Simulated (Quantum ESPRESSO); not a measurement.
Computed results, one entry a study.

```
! title: Wannier-interpolated electron–phonon scattering in Os (P6_3/mmc)
! method: DFT LDA, scalar-relativistic, plane waves, PseudoDojo 0.4.1 norm-conserving pseudopotentials
! program: Quantum ESPRESSO 7.5
! settings of one run: cutoff 1006.8 eV, cold occupations, smearing width 0.2721 eV, n Wannier 18, projections Os: s;p;d, frozen window top 2.5 eV over the Fermi level, coarse k mesh 8×8×4, 4×4×2 q-mesh, 8×8×4 k-mesh, fine q mesh 19×19×11, fine mesh 38×38×22, delta width 0 eV; 0 is adaptive, window 0.32 eV, temperatures (150, 200, 273, 300, 400, 500) K
! cost: 15 runs, 62 min in all on 8 MPI ranks of Arm Neoverse V2, shared host (the runs of this entry)
! notes: The last refinement of the mesh moved the resistivity by 11 %, so it is not converged, and no rank of the meshes against a measured value means much. N(E_F) runs from 0.40 to 0.59 states/eV a spin over these sums; λ is quoted for fine k 32×32×18, q 16×16×9, width 0.1 eV, and it is not converged. Between 150 and 500 K the resistivity rises by a factor of 3.34, against 3.33 for a straight line through the origin. Spin–orbit coupling is left out, though Os is heavy. The q mesh of ph.x (4×4×2), the k mesh and smearing of the ground state (8×8×4) and EPW’s coarse k mesh (8×8×4) were not varied. Only scattering by harmonic phonons counts; impurities, grain boundaries and thermal expansion are left out, and μ* is typed.
! Wannier functions, band error: 18 functions; 6 meV r.m.s.
! coupling constant λ, fine k 32×32×18, q 16×16×9, width 0.1 eV, window 0.41 eV: 0.444
! ħω_log: 20.5 meV
! Tc at μ* = 0.13, Allen–Dynes: 0.91 K
! resistivity at 300 K, 20×20×10: 10.3 μΩ cm
! resistivity at 300 K, 26×26×14: 9.52 μΩ cm
! resistivity at 300 K, 32×32×18: 7.68 μΩ cm
! resistivity at 300 K, 38×38×22: 6.83 μΩ cm
CELL_PARAMETERS angstrom
2.71463 0.00000 0.00000
-1.35732 2.35094 0.00000
0.00000 0.00000 4.27931
ATOMIC_POSITIONS crystal
Os 0.33333 0.66667 0.25000
Os 0.66667 0.33333 0.75000
```

[The logs of pw.x and epw.x are selected lines.]

[Logs are printed without paths, hosts, clocks, repeated set-up lines and the standing remarks that a program may print on its own settings, such as how far it seeks lower states.]

[Hosts, paths, dates, database ids (printed as entryN), source tags and the programs' standing remarks are cut or masked in the printed files.]
